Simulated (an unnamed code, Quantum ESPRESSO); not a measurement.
## The valence band of InAs as photoemission sees it

Wanted: projected DOS of InAs, weighted into photoemission and X-ray emission spectra, at several levels of theory.

What experiments report for this system:
- Spin–orbit splitting, valence-band spin-orbit splitting at Gamma: 0.38 eV (literature data; literature handbook value quoted for comparison with the calculation; temperature not stated). Quoted in “A single-source precursor approach to solution processed indium arsenide thin films”, 2016, pmc:5059786.

Calculated with the unnamed code and Quantum ESPRESSO 7.5; DFT, PBE, plane-wave PAW, default files, scalar-relativistic, in the first sound run; inputs show where later runs differ.

The database entry behind the starting cell differs from later determinations by our own check (about 0.4 % short), so it need not match the best structure at ambient conditions.

## Step 1: Set-up

It takes space group F-43m (No. 216, cubic). The conventional cell has a = 6.036 Å, b = 6.036 Å, c = 6.036 Å, α = 90.00°, β = 90.00°, γ = 90.00°. Nearest to In lie 4 As at 2.61 Å. As has 4 In at 2.61 Å nearest. Farther neighbours are not listed.

## Step 2: The base run

First the ground state, then the DOS by atom and shell, which the cross sections turn into spectra. The DOS is taken on a denser mesh than the density.

Contents of input.yaml:

```yaml
crystal:
  lattice:
    - [0.0, 3.018, 3.018]
    - [3.018, 0.0, 3.018]
    - [3.018, 3.018, 0.0]
  atoms:
    - { symbol: In, position: [0.0, 0.0, 0.0] }
    - { symbol: As, position: [0.75, 0.75, 0.75] }
kpoints:
  mp_grid: { grid: [12, 12, 12] }
  band_path:
    path:
      - [[0.0, 0.0, 0.0], [-0.5, -0.5, 0.0], [-0.375, -0.375, 0.25]]
      - [[-0.375, 0.0, 0.375], [0.0, 0.0, 0.0], [0.0, 0.0, 0.5], [-0.5, -0.25, 0.25], [-0.5, -0.5, 0.0]]
    npoints: 15
scf:
  occupations: { method: fermi_dirac, width: 0.05 }
  n_extra_bands: 8
hamiltonian:
  xc: pbe
  pseudopotentials: { kind: paw }
output:
  forces: true
  stress: true
  dos:
    projected: true
    de: 0.05
    e_range: [-30, 12]
    nscf_kmesh: { grid: [18, 18, 18] }
  fatbands: true
```

Command:

```sh
$ dft run input.yaml --threads 4 --pin off --max-ram 8192MiB --backend cpu --events-out ev --progress --plain --runs-dir out
```

Numbers of over 12 decimals in the logs are rounded to 6 here.

Output:

```text
scf.n_extra_bands = 8 over 14 filled bands (N_el = 28.0): the run solves 22 bands
Engine: dft, aarch64-unknown-linux-gnu
Pseudopotentials: kind: paw
Pseudopotential: In, paw, valence charge 13, recommended cutoff 420 eV (normal), In.paw
Pseudopotential: As, paw, valence charge 15, recommended cutoff 420 eV (normal), As.paw
Functional definition: PBE
  parameter kappa = 0.804
  parameter beta = 0.066725
  exchange = pbe_x(kappa = kappa, mu = beta*pi^2/3)
  correlation = pbe_c(beta = beta)
Crystal: 2 atoms, lattice volume = 54.978 Å³
Basis set: ecut = 420 eV, 1067 PW (Γ), exchange–correlation on 60×60×60 points (8 copies of the dense FFT grid, shifted against one another)
Bands: 22, of which v1, the nominal top of the filled ones, is band 14 counted from 1 (13 counted from 0)
Symmetry: 24 space group operations
Space group: F-43m (ITA 216), of the structure as read, at distance tolerance 3.8e-5 Å
k-points: 72 of 1728 (time reversal used)
Non-local potential: In, projectors of the file, l = 0: 2, l = 1: 2, l = 2: 2, l = 3: 2
Non-local potential: As, projectors of the file, l = 0: 2, l = 1: 2, l = 2: 3, l = 3: 1
PAW form: soft (Blöchl's): semilocal exchange-correlation on the pseudo side does not see the compensation charge
PAW one-centre angular grid: In, 590 points (default); XC on 64 Gauss nodes
PAW one-centre angular grid: As, 590 points (default); XC on 64 Gauss nodes
Initial density: superposition of atomic densities (neutral atoms: chi_scale 0, normalization atom), corrected by the library's trained network
Initial wavefunctions: pseudopotential atomic-orbital guess
Functional: x = pbe(κ = 0.804, μ = 0.219515), c = pbe(β = 0.066725)
SCF iter   1: F=—  HF=-10454.419822 eV  |F-HF|=—  |Δ(HF+E_count)|=         —  Δρ=2.47e-3  dr2=7.08e-3  ethr=1.77e-3  ⟨swp⟩=6.0  Hψ=7949  notcnv=0  defer=2
preconditioner: auto → none  [insulator: Δε(μ)=0.822 eV  Ē_g=17.719 eV  σ=0.050 eV  W_gap=0.87  n_scr=14 (ndim 8)  ℏωp=21.2 eV  f_vac=0.106  D(μ)=0.02/eV (n_scr^D=0)  ε∞_Penn≈2.4]
SCF iter   2: F=—  HF=-10454.417136 eV  |F-HF|=—  |Δ(HF+E_count)|=   2.69e-3  Δρ=1.21e-3  dr2=8.18e-4  ethr=2.53e-5  ⟨swp⟩=2.0  Hψ=3174  notcnv=0  defer=207
SCF iter   3: F=—  HF=-10454.416907 eV  |F-HF|=—  |Δ(HF+E_count)|=   2.29e-4  Δρ=3.31e-4  dr2=6.70e-5  ethr=2.92e-6  ⟨swp⟩=2.0  Hψ=2015  notcnv=0  defer=207
SCF iter   4: F=—  HF=-10454.416944 eV  |F-HF|=—  |Δ(HF+E_count)|=   3.74e-5  Δρ=1.00e-4  dr2=4.89e-6  ethr=2.39e-7  ⟨swp⟩=2.9  Hψ=2021  notcnv=0  defer=207
SCF iter   5: F=—  HF=-10454.416951 eV  |F-HF|=—  |Δ(HF+E_count)|=   6.64e-6  Δρ=4.02e-5  dr2=9.30e-7  ethr=1.75e-8  ⟨swp⟩=2.0  Hψ=2384  notcnv=0  defer=207
SCF iter   6: F=-10454.416951 eV  HF=-10454.416951 eV  |F-HF|=3.82e-8  |Δ(HF+E_count)|=   2.59e-7  Δρ=9.40e-6  dr2=3.52e-8  ethr=3.57e-10  ⟨swp⟩=7.1  Hψ=7869  notcnv=0
SCF 1 converged in 6 iterations: F = -10454.416951 eV  dr2 = 3.52e-8
  greatest PAW one-centre occupation: 0.999 electrons in one spin orbital (limit 2), on the As atom at site 1 (counted from 0), in its partial waves of l = 2
NSCF: frozen V_eff on 92 k-points
NSCF: frozen V_eff on 195 k-points
SCF converged after 6 iterations
Free energy (F): -10454.416951 eV
Harris-Foulkes:  -10454.416951 eV  (|F-HF|=3.82e-8)
Internal energy: -10454.416705 eV  (E = F + TS)
E sigma→0 (E₀):  -10454.416828 eV
Entropy (-TS):   -0.000246 eV (-0.123 meV/atom)
Fermi energy:    8.016551 eV
--- Per-component energies (eV) ---
  E_band       = -309.927747
  E_kinetic    = 347.378215
  E_local      = -3267.601480  (includes V_loc(G=0)·N_el)
  E_nonlocal   = -303.270923
  E_hartree    = 1582.434095
  E_xc         = -294.804646
  E_vxc        = -178.991172  (∫ρ·V_xc dr)
  E_paw        = -5990.752583  (= ΣΔE_a)
  E_vpaw       = -72.320896  (= ΣTr[D̂ρ^β])
  E_aug_tail   = 0.000035  (compensation charges beyond the density's cutoff)
  E_ewald      = -2527.799418
  E_smearing   = -0.000246  (= −TS)
  E_closure    = 0.000000  (closes the sum)
  Σ components = -10454.416951   (vs F -10454.416951, Δ=0.00e0)
--- Forces (eV/Å), atoms counted from 1 ---
  atom   1  In    -0.00000000     0.00000000    -0.00000000
  atom   2  As     0.00000000     0.00000000     0.00000000
  max |Σ_I F_I| component: 2.78e-16 eV/Å
--- Stress (GPa, compression-positive) ---
        4.272203       0.000000       0.000000
        0.000000       4.272203       0.000000
       -0.000000       0.000000       4.272203
  P = ⅓ Tr σ = 4.2722 GPa (42.722 kbar)
--- Band table (eV; the first three rows and the last of 72) ---
  k-point 0: bands = [... 10 lower, -3.9787, 7.7508, 7.9206, 7.9206, 7.9206, 11.8420, 11.8420, 11.8420, ... 4 higher]
  k-point 1: bands = [... 10 lower, -3.9053, 6.6619, 7.8286, 7.8286, 8.7569, 11.8742, 11.9780, 11.9780, ... 4 higher]
  k-point 2: bands = [... 10 lower, -3.6933, 5.4178, 7.6051, 7.6051, 9.1863, 12.2543, 12.2885, 12.2885, ... 4 higher]
  k-point 71: bands = [... 10 lower, -1.8951, 2.2125, 4.9513, 5.0334, 12.1603, 12.2205, 12.9431, 14.0167, ... 4 higher]
```

The job ended after 14 s (4 threads of Arm Neoverse N1, shared host; peak memory 0.44 GiB).

In the SCF lines HF is the Harris–Foulkes energy and dr2 the Hartree energy of the density residual, in eV; the loop may stop once dr2 is under the threshold and the program's other checks hold. Hψ counts applications of the Hamiltonian.

This step gave:

```
free energy                                    : -10454.4170 eV
energy at zero smearing                        : -10454.4168 eV
Fermi energy                                   : 8.017 eV
symmetry operations                            : 24
pressure                                       : 4.272 GPa
zero of energy                                 : Fermi level
share of occupied states in no projected shell : 0.0019 of the occupied states in the window
DOS at the Fermi level                         : 4.00e-4 states/eV/cell
```

The electronic bands at the labelled points (eV, zero at the Fermi level; # counts the bands kept):

```csv
point,#1,#2,#3,#4,#5,#6,#7,#8
Γ,-12.04,-0.31,-0.14,-0.14,-0.14,3.78,3.78,3.78
0.47 of the way,-11.33,-3.62,-1.46,-1.46,2.24,2.62,5.91,5.91
X,-10.01,-6.00,-2.48,-2.48,1.40,1.93,9.08,9.18
0.53 of the way,-10.00,-5.95,-2.94,-2.37,1.70,2.64,8.07,8.39
U,-10.03,-5.86,-3.43,-2.10,1.98,4.15,7.20,7.30
jump to K,-10.03,-5.86,-3.43,-2.10,1.98,4.15,7.20,7.30
0.53 of the way,-11.26,-4.01,-2.00,-0.65,2.14,4.23,4.56,5.04
Γ,-12.04,-0.31,-0.14,-0.14,-0.14,3.78,3.78,3.78
0.47 of the way,-11.51,-3.62,-0.67,-0.67,1.14,4.45,4.45,4.85
L,-10.56,-5.93,-1.14,-1.14,0.83,4.55,4.55,6.73
0.47 of the way,-10.32,-5.79,-2.78,-1.72,2.55,3.93,5.63,6.90
W,-9.96,-5.85,-3.11,-3.03,4.10,4.16,4.88,5.95
0.47 of the way,-9.98,-5.92,-2.85,-2.81,2.45,2.88,7.05,7.42
X,-10.01,-6.00,-2.48,-2.48,1.40,1.93,9.08,9.18
```

Of the projections kept (In s, In p, As s, As p, not projected), the largest for each band there; the rest of the weight can lie on other orbitals:

```csv
point,#1,#2,#3,#4,#5,#6,#7,#8
Γ,As s 0.63,In s 0.63,As p 0.90,As p 0.90,As p 0.90,In p 0.87,In p 0.87,In p 0.87
X,As s 0.70,In s 0.50,As p 0.68,As p 0.68,In p 0.69,As p 0.43,not projected 0.83,In p 0.65
U,As s 0.69,In s 0.51,As p 0.59,As p 0.70,In p 0.43,As p 0.38,not projected 0.56,In p 0.59
K,As s 0.69,In s 0.51,As p 0.59,As p 0.70,In p 0.43,As p 0.38,not projected 0.56,In p 0.59
Γ,As s 0.63,In s 0.63,As p 0.90,As p 0.90,As p 0.90,In p 0.87,In p 0.87,In p 0.87
L,As s 0.64,As p 0.48,As p 0.78,As p 0.78,In s 0.38,In p 0.64,In p 0.64,not projected 0.64
```

The electronic bands as a text plot (rows in eV, shown from -8.0 to 3.8 only):

```
    3.5 |***                       *****                *  **
    3.0 |   *           *                             **    **
    2.6 |    *****     *    *****                            **
    2.1 |    **** *****  ***     *                   *        ***
    1.6 |   *    ********         **               **          **
    1.1 |  *                        *     *********
    0.6 | *                          *  **
    0.1 |*                            **
   -0.4 |***                     ***********
   -0.9 |*  **                 **  *  **    *****
   -1.4 | *   *             ***   *  *  *        *****
   -1.9 |  *   ***        **     *  *    *         ** **
   -2.4 |   *     ********      *  *                 *  *      **
   -2.8 |    *         *      **  *       *           *  ******
   -3.3 |               ******   *         *           ****
   -3.8 |     **                            *
   -4.3 |       *               *            *
   -4.8 |        *             *              *
   -5.3 |         *          **                *
   -5.8 |          **********                   *****************
   -6.3 |
   -6.8 |
   -7.3 |
   -7.8 |
         Γ           X  U|K            Γ         L        W     X
```

The DOS has structure finer than the step of the table below, so its rows give means over 2 eV, whole bins alone (the curve runs from -16.2 to 9.57 eV). Peaks (eV: height): total -14.4: 47.0; As 4p -5.7: 1.61, -2.4: 1.20, 2.3: 0.568, 4.1: 0.493; In 5p -2.4: 0.561, 2.3: 0.762, 4.1: 1.12, 5.1: 1.09; As 4s -14.7: 0.576, -10.0: 1.56, 2.3: 0.250; In 5s -5.7: 1.52, 2.3: 0.514.

The DOS by E, zero at the Fermi level; means over each step; values in states/eV/cell:

```csv
E (eV),total,As 4p,In 5p,As 4s,In 5s,In 4d
-14,5.00,0.0249,0.00827,0.0479,0.00179,4.92
-12,0.209,0.00513,0.0316,0.121,0.0439,0.00630
-10,0.791,0.0115,0.165,0.509,0.0577,0.0463
-8,0,0,0,0,0,0
-6,0.700,0.324,0.0452,0.0279,0.297,0.00285
-4,0.535,0.284,0.120,0.0360,0.0878,0.00434
-2,1.56,1.06,0.424,0.0192,0.0433,0.0125
0,0.211,0.165,0.0345,0.00261,0.00501,0.00271
2,1.05,0.261,0.336,0.125,0.243,0.00261
4,1.27,0.307,0.633,0.0386,0.117,0.00248
6,1.33,0.265,0.603,0.0398,0.0500,0.00179
8,1.38,0.139,0.294,0.0121,0.0259,8.5e-4
```

Sums over each group's atoms; a table of it gives point samples, which can step over narrow peaks. DOS of the group against E, zero at the Fermi level; values in states/eV:

```csv
E (eV),As2: As 4p,In1: In 5p,As2: As 4s,In1: In 5s,In1: In 4d
-14,0,0,0,0,0
-12,7.3e-4,0.00398,0.0534,0.0285,5.5e-4
-10,0.00485,0.285,0.855,0.0198,0.0812
-8,0,0,0,0,0
-6,0.168,0.00747,0.00238,0.173,0.00128
-4,0.105,0.0141,0.0332,0.0693,0.00267
-2,1.16,0.474,0.0199,0.0452,0.0132
0,0.00728,7.9e-4,2.7e-5,5.1e-5,1.3e-4
2,0.285,0.444,0.164,0.277,0.00341
4,0.425,0.937,0.0572,0.137,0.00391
6,0.188,0.439,0.0331,0.0296,0.00137
8,0.134,0.283,0.0125,0.0249,8.5e-4
```

Simulated valence spectra by photon energy, shown to 13 eV, since a deeper line would dwarf them at some energies; the 100 % can be that line's tail at the edge; this run's widths, added to any smearing of the DOS itself: Gaussian 0.35 eV, Lorentzian 0.1 eV plus 0.03 an eV of depth. Table of intensity by binding energy, zero at the Fermi level; values in % of the maximum within 13 eV:

```csv
binding energy (eV),21.2 eV,150 eV,900 eV,1486.7 eV,5414.7 eV
-1.0,0.926,1.07,1.56,1.54,0.804
-0.5,1.50,1.48,1.96,1.96,1.07
0.0,4.92,3.65,3.92,4.08,2.39
0.5,29.3,18.9,17.4,18.7,11.6
1.0,67.4,42.9,38.4,41.7,26.9
1.5,96.1,61.6,54.5,59.7,39.9
2.0,99.7,65.1,57.1,63.1,43.8
2.5,90.4,60.6,52.9,58.8,42.2
3.0,69.7,48.8,42.7,47.7,35.4
3.5,34.0,27.0,23.8,26.6,20.8
4.0,13.3,16.0,13.9,15.6,13.9
4.5,15.8,20.6,17.4,19.7,18.5
5.0,24.2,31.0,25.3,29.1,28.3
5.5,48.5,59.4,46.8,54.5,55.2
6.0,32.4,39.9,32.2,37.2,37.3
6.5,4.57,7.19,8.04,8.48,6.53
7.0,1.81,4.31,6.24,6.21,3.82
7.5,1.09,3.97,6.43,6.27,3.50
8.0,0.797,4.39,7.30,7.09,3.90
8.5,0.692,5.53,8.88,8.68,4.99
9.0,0.766,8.24,11.9,11.9,7.64
9.5,1.43,18.2,20.9,22.0,17.5
10.0,5.69,73.1,65.9,74.2,72.7
10.5,7.63,95.0,84.6,95.7,95.1
11.0,4.25,60.8,59.8,65.7,60.6
11.5,-,39.5,47.6,49.7,38.6
12.0,-,26.6,46.3,44.7,24.2
12.5,-,26.4,61.9,56.8,21.9
```

Maxima picked by a test of local sharpness, so broad peaks and shoulders can be missing; peaks within 0.45 eV of a curve's cut are left out. Valence peaks, by row:

```csv
photon energy (eV),binding energy (eV),height (% of the maximum within 13 eV),main shell,its share (%)
21.2,10.35,7.989,In 5p,75.5
21.2,5.7,58.25,As 4p,95.52
21.2,2.1,100,As 4p,89.13
150,14.5,947.1,In 4d,98.87
150,10.35,100,As 4s,78.34
150,5.7,70.58,As 4p,46.51
150,2.15,65.58,As 4p,80.01
900,14.5,2512,In 4d,99.72
900,10.35,88.15,As 4s,52.82
900,5.7,55.08,As 4p,48.4
900,2.15,57.45,As 4p,74.19
1487,14.5,2269,In 4d,99.62
1487,10.35,100,As 4s,59.68
1487,5.7,64.39,As 4p,45.03
1487,2.15,63.59,As 4p,72.9
5415,14.5,749.8,In 4d,98.7
5415,10.35,100,As 4s,78.46
5415,5.7,65.97,In 5s,60.84
5415,2.25,44.68,As 4p,62.41
```

Shapes are the site's partial DOS without matrix elements, which overweights lines from ligand s bands. The intensity by emission energy less the core level's binding energy, zero at the Fermi level; read off at these points; values in % of the unpolarised maximum:

```csv
emission energy less the core level's binding energy (eV),As K-beta valence,As L3-N1
-16.00,2.17,3.83
-15.50,2.69,6.08
-15.00,3.30,10.3
-14.50,3.72,12.0
-14.00,3.67,9.44
-13.50,3.43,8.92
-13.00,3.35,11.1
-12.50,3.49,16.9
-12.00,3.85,29.4
-11.50,4.37,50.0
-11.00,4.94,76.6
-10.50,5.44,98.8
-10.42,5.51,99.9
-10.00,5.88,82.8
-9.50,6.46,43.2
-9.00,7.41,22.0
-8.50,8.90,13.0
-8.00,11.2,8.69
-7.50,14.7,6.48
-7.00,20.2,5.43
-6.50,28.7,5.46
-6.00,38.9,7.19
-5.50,45.7,9.53
-5.00,47.5,9.70
-4.50,49.2,8.75
-4.00,55.5,7.60
-3.50,67.9,6.70
-3.00,83.1,6.16
-2.50,95.3,5.45
-2.00,99.9,4.46
-1.50,94.5,3.34
-1.00,79.4,2.29
-0.50,59.3,1.52
0.00,41.0,1.08
0.50,28.0,0.842
1.00,19.8,0.702
```

The spectra weight each projected shell by its atomic cross section (Dirac–Hartree–Slater) and angular factor, for unpolarised light with the analyser at 54.7° from the beam. Broadening, on top of any smearing of the DOS itself: a Gaussian of 0.35 eV and a Lorentzian of 0.1 eV plus 0.03 times the binding energy (full widths), Fermi edge at 20 K. Curves are cut 10 eV under the photon energy, above any shell that the free atom's threshold puts out of reach, or at the lower edge of the window: 11.2 eV at 21.2 eV, 16.2 eV at 150 eV, 16.2 eV at 900 eV, 16.2 eV at 1486.7 eV and 16.2 eV at 5414.7 eV. Dipole terms alone, which is rough above 3 keV; no background, satellites or final-state effects.

How the area divides among the shells (%):

```csv
shell,21.2 eV,150 eV,900 eV,1486.7 eV,5414.7 eV
In 5s,0.1,3.5,1.1,1.5,5.8
In 5p,11.1,1.6,0.8,1.1,2.9
In 4d,0.0,72.1,90.5,87.9,70.4
As 4s,0.1,10.3,2.9,3.9,12.7
As 4p,88.7,12.5,4.8,5.6,8.3
```

At this lattice the functional leaves a pressure of 4.3 GPa, which widens the bands against the functional's own equilibrium. At the Fermi level the DOS is 0.00 states/eV a cell, a small value.

(Part 1 of 6 ends here.)

[Logs are printed without paths, hosts, clocks, repeated set-up lines and the standing remarks that a program may print on its own settings, such as how far it seeks lower states.]

[Hosts, paths, dates, database ids (printed as entryN), source tags and the programs' standing remarks are cut or masked in the printed files.]

[Maps of the electrostatic potential energy from the unnamed code leave out the sawtooth potential of an applied field or a dipole correction, so their vacuum need not be flat; work functions include it.]

[Peak lists hold at most the 14 tallest peaks of each spectrum; further lines can be left out.]
